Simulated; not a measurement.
# Lattice thermal conductivity of germanium at 300 K from its elastic constants by Slack's formula

Germanium serves as a substrate, a detector crystal and an infrared window, and in each use the heat it absorbs must leave through the lattice. Can a few computed elastic constants tell how well diamond-structure Ge conducts heat near room temperature, and how far that lies above the lowest conductivity its vibrations allow? The first attempt below contains an error in the conductivity step, which a check exposes and a later section corrects.

## From phonon collisions to Slack's formula

Kinetic theory treats phonons as a gas with heat capacity C per volume, velocity v and mean free path Λ:

κ = (1/3) C v Λ

Near and above the Debye temperature Θ, three-phonon umklapp scattering gives

1/Λ ∝ γ² k_B T/(M v² δ)

where γ is the Grüneisen parameter, M the atomic mass and δ³ the volume an atom. With the classical heat capacity, C ∝ k_B/δ³, and v ∝ k_B Θ δ/ħ, these combine to κ ∝ (k_B/ħ)³ M δ Θ³/(γ² T). Leibfried and Schlömann's treatment, with Julian's prefactor, supplies the constant:

κ = A M̄ δ Θ³/(γ² T)

A = 0.849 × 3 × 4^(1/3) (k_B/ħ)³/[20π³(1 − 0.514/γ + 0.228/γ²)]

For n atoms in the primitive cell, Slack lets only the acoustic modes carry heat. Their cut-off is Θ_a = Θ n^(−1/3), and the cell has the length n^(1/3) δ. The result has two equivalent forms:

κ = A M̄ δ n^(1/3) Θ_a³/(γ² T)

κ = A M̄ δ Θ³/(γ² T n^(2/3))

Slack keeps the mean atomic mass M̄ here. Using the mass of the whole cell, nM̄, would double the answer for Ge, so the formula contains a choice as well as a derivation.

## Stiffness, sound and the Debye temperature

| quantity | symbol | value | unit | origin |
| --- | --- | --- | --- | --- |
| elastic constant C₁₁, ions relaxed, 0 K | C_11 | 122.3 | GPa | computed [1] |
| elastic constant C₁₂, ions relaxed, 0 K | C_12 | 46.97 | GPa | computed [1] |
| elastic constant C₄₄, ions relaxed, 0 K | C_44 | 63.01 | GPa | computed [1] |
| mean atomic mass | M̄ | 72.630 | u | tabulated atomic mass (natural abundance) |
| volume an atom | V_a | 22.208 | Å³ | computed [1] |
| atoms in the primitive cell | n | 2 | – | from the cell |
| temperature of the measurement | T | 300 | K | condition of the measurement |

[1] Computed: unnamed code, DFT LDA, scalar-relativistic, plane waves, PAW.

Constants: u = 1.6605×10⁻²⁷ kg; ħ = 1.0546×10⁻³⁴ J s; k_B = 1.3806×10⁻²³ J/K.

The elastic constants come from a calculation with these settings:

The runs behind the computed values (settings):

| task | program | k mesh | cutoff | occupations | volume an atom (Å³) | gap on the mesh (eV) |
| --- | --- | --- | --- | --- | --- | --- |
| elastic | unnamed code | 24×24×24 | 420 eV | methfessel-paxton 0.25 eV | 22.208 | none |

The bulk modulus is

K = (C₁₁ + 2C₁₂)/3 = (122.3 + 2 × 46.97)/3 = 72.08 GPa

For a polycrystal, the Voigt and Reuss averages bound the shear modulus, and Hill's value is their mean:

G_V = (C₁₁ − C₁₂ + 3C₄₄)/5 = (122.3 − 46.97 + 3 × 63.01)/5 = 52.87 GPa

G_R = 5(C₁₁ − C₁₂)C₄₄/[4C₄₄ + 3(C₁₁ − C₁₂)] = 23730/478.0 = 49.65 GPa

G = (52.87 + 49.65)/2 = 51.26 GPa

The density and the two sound velocities follow, with 1 GPa = 10⁹ Pa and 1 Å³ = 10⁻³⁰ m³:

ρ = M̄/V_a = 72.630 × 1.6605×10⁻²⁷/(22.208 × 10⁻³⁰) = 5431 kg/m³

v_l = √[(K + 4G/3)/ρ] = √(140.4 × 10⁹/5431) = 5085 m/s

v_t = √(G/ρ) = √(51.26 × 10⁹/5431) = 3072 m/s

The Debye mean weights the slow transverse waves most heavily:

v_m = [(1/v_l³ + 2/v_t³)/3]^(−1/3) = [(1/5085³ + 2/3072³)/3]^(−1/3) = 3396 m/s

Θ = (ħ v_m/k_B)(6π²/V_a)^(1/3) = 2.594×10⁻⁸ × (2.666×10³⁰)^(1/3) = 359.7 K

## The Grüneisen parameter and the prefactor

Poisson's ratio is

ν = (3K − 2G)/[2(3K + G)] = 113.7/535.0 = 0.213

An empirical correlation turns it into a Grüneisen parameter:

γ ≈ (3/2)(1 + ν)/(2 − 3ν) = 1.5 × 1.213/(2 − 3 × 0.213) = 1.34

The bracket in A is then 1 − 0.514/1.34 + 0.228/1.34² = 0.7434. With mass in u and length in Å,

A = 0.849 × 3 × 4^(1/3) × 2.244×10³³ × 1.6605×10⁻²⁷ × 10⁻¹⁰/461.0 = 3.27×10⁻⁶ W/(m K³ u Å)

where 461.0 is 20π³ times the bracket.

## A first value for the conductivity

Since only acoustic modes carry heat, the cubed temperature is taken as Θ_a³ = Θ³/n. The factor n^(−2/3) accounts for the two-atom cell, and δ = V_a^(1/3):

κ = A M̄ δ (Θ³/n)/(γ² T n^(2/3))

κ = 3.27×10⁻⁶ × 72.630 × 22.208^(1/3) × (359.7³/2)/(1.34² × 300 × 2^(2/3)) = 18.2 W/(m K)

## The two forms disagree

The form written with Θ_a must give the same value from the same inputs. It gives

κ = A M̄ δ n^(1/3) Θ_a³/(γ² T) = 6.676×10⁻⁴ × 2^(1/3) × (359.7³/2)/538.7 = 36.3 W/(m K)

The two values differ by a factor of n = 2, which points to the counting of atoms. The factor n^(−2/3) belongs with the full Θ³: it is what remains when Θ_a³ = Θ³/n is multiplied by n^(1/3). Using Θ_a³ together with n^(−2/3) therefore counts the acoustic reduction twice. With the full Debye temperature restored,

κ = A M̄ δ Θ³/(γ² T n^(2/3)) = 6.676×10⁻⁴ × 359.7³/855.1 = 36.3 W/(m K)

and the two forms agree.

## The floor

The conductivity reaches its minimum when every mode loses its energy within half a wavelength, Λ = πv/ω. In the high-temperature limit each mode holds k_B of heat capacity. With the Debye density of modes ω²/(2π²v³), one branch contributes

(1/3) ∫ k_B [ω²/(2π²v³)] v (πv/ω) dω = k_B v q²/(12π), with q = (6π²/V_a)^(1/3)

Summing one longitudinal and two transverse branches gives

κ_min = ½(π/6)^(1/3) k_B V_a^(−2/3)(v_l + 2v_t)

κ_min = 5.564×10⁻²⁴ × 1.266×10¹⁹ × 11230 = 0.791 W/(m K)

At 300 K, somewhat below Θ, the modes are not quite fully excited, so this limit slightly overstates the floor.

## Against the measurement

| quantity | estimate | reference | unit | estimate less reference |
| --- | --- | --- | --- | --- |
| lattice thermal conductivity, against measurement (total thermal conductivity, natural isotopic composition) | 36.3 | 51 (a) | W/(m K) | −14.7 (−29 %) |

(a) Measured: "Observation of second sound in a rapidly varying temperature field in Ge" (2020, arXiv:2007.05487); 300 K; 3-omega method; piece of a natural Ge substrate; natural isotopic composition; temperature of the 3-omega value only implied as room temperature.

Slack's formula thus gives about 36 W/(m K), below the value measured on this sample but within the factor of two usually expected of it. The estimate is about 46 times the computed floor, so the picture of phonons travelling freely between collisions is sound for this crystal.

The reference is one method's value for one piece of a substrate, so the −29 % is the distance from that sample and not from a settled value for germanium. The values usually quoted for germanium at room temperature lie higher, and against them the estimate falls short by more than 29 %. They stay below 2 × 36.3 = 72.6 W/(m K), so the factor of two still holds. The reference is also a total conductivity, but carriers add little to it in germanium at room temperature unless the doping is heavy. Its temperature is only implied as room temperature. Since κ ∝ 1/T, an error of ten kelvin would matter by only about three per cent.

Errors in the elastic constants pass strongly into the result. The calculation finds no gap and fills the bands as in a metal, while real germanium is a semiconductor, and this is a likely source of error in the shear constants. Runs of the elastic constants on other k meshes are left out here, so the tables do not show whether C₄₄ is settled at 24×24×24. Because Θ varies as the square root of stiffness and κ as Θ³, five per cent more stiffness in all three constants would raise κ by seven or eight per cent. A change in C₄₄ alone acts in two ways: a higher value raises Θ and also lowers ν, and with it γ, and both raise κ.

Some errors make the estimate too high. The transverse acoustic branches of germanium flatten well before the zone boundary, so the elastic Θ overstates their cut-off; a tenth off Θ would remove more than a quarter of κ. Isotope scattering, present in the natural crystal and absent from the formula, would lower the estimate further. The size of the miss may therefore owe something to cancelling errors, and a distance of 29 % from one sample is no measure of the formula's accuracy for Ge.

The formula also fails well below Θ, where umklapp processes freeze out and boundaries and defects take over, and at high temperatures where four-phonon scattering becomes important.

## The limiting input

The weakest input is probably γ, because it rests on an empirical correlation. That ranking is a judgement, since the error of C₄₄ from the k mesh is not sized here. The conductivity varies roughly as γ^(−2), and slightly more steeply here because the bracket in A grows with γ. A γ lower by a tenth raises κ by about a quarter; one lower by about fifteen per cent would close the gap to the value in the table, and a higher reference would need a larger cut.

A lower value is plausible. Some transverse modes of germanium have negative Grüneisen parameters, which pull down the average that governs thermal expansion. That average cannot simply replace γ, however: scattering depends on γ², so negative and positive modes both resist the heat flow instead of cancelling.

Measured cost of this study's runs, whether or not they are used above (LDA, Ge, 2 atoms, cutoff 420 eV), all on 4 threads of Arm Neoverse V2, shared host:

| run | k-mesh | runs | wall time |
| --- | --- | --- | --- |
| cell relaxation | 24×24×24 | 1 | 16 s |
| elastic constants | 24×24×24 | 1 | 2.1 min |
| cell relaxation | 16×16×16 | 1 | 5.5 s |
| elastic constants | 16×16×16 | 2 | 41 to 61 s each |
| cell relaxation | 12×12×12 | 1 | 2.9 s |
| elastic constants | 12×12×12 | 2 | 16 to 19 s each |
| cell relaxation (altered settings) | 12×12×12 | 1 | 2.8 s |
| cell relaxation (altered settings) | 16×16×16 | 1 | 5.3 s |

[Starting structures of one or more of these runs were taken from the Crystallography Open Database.]
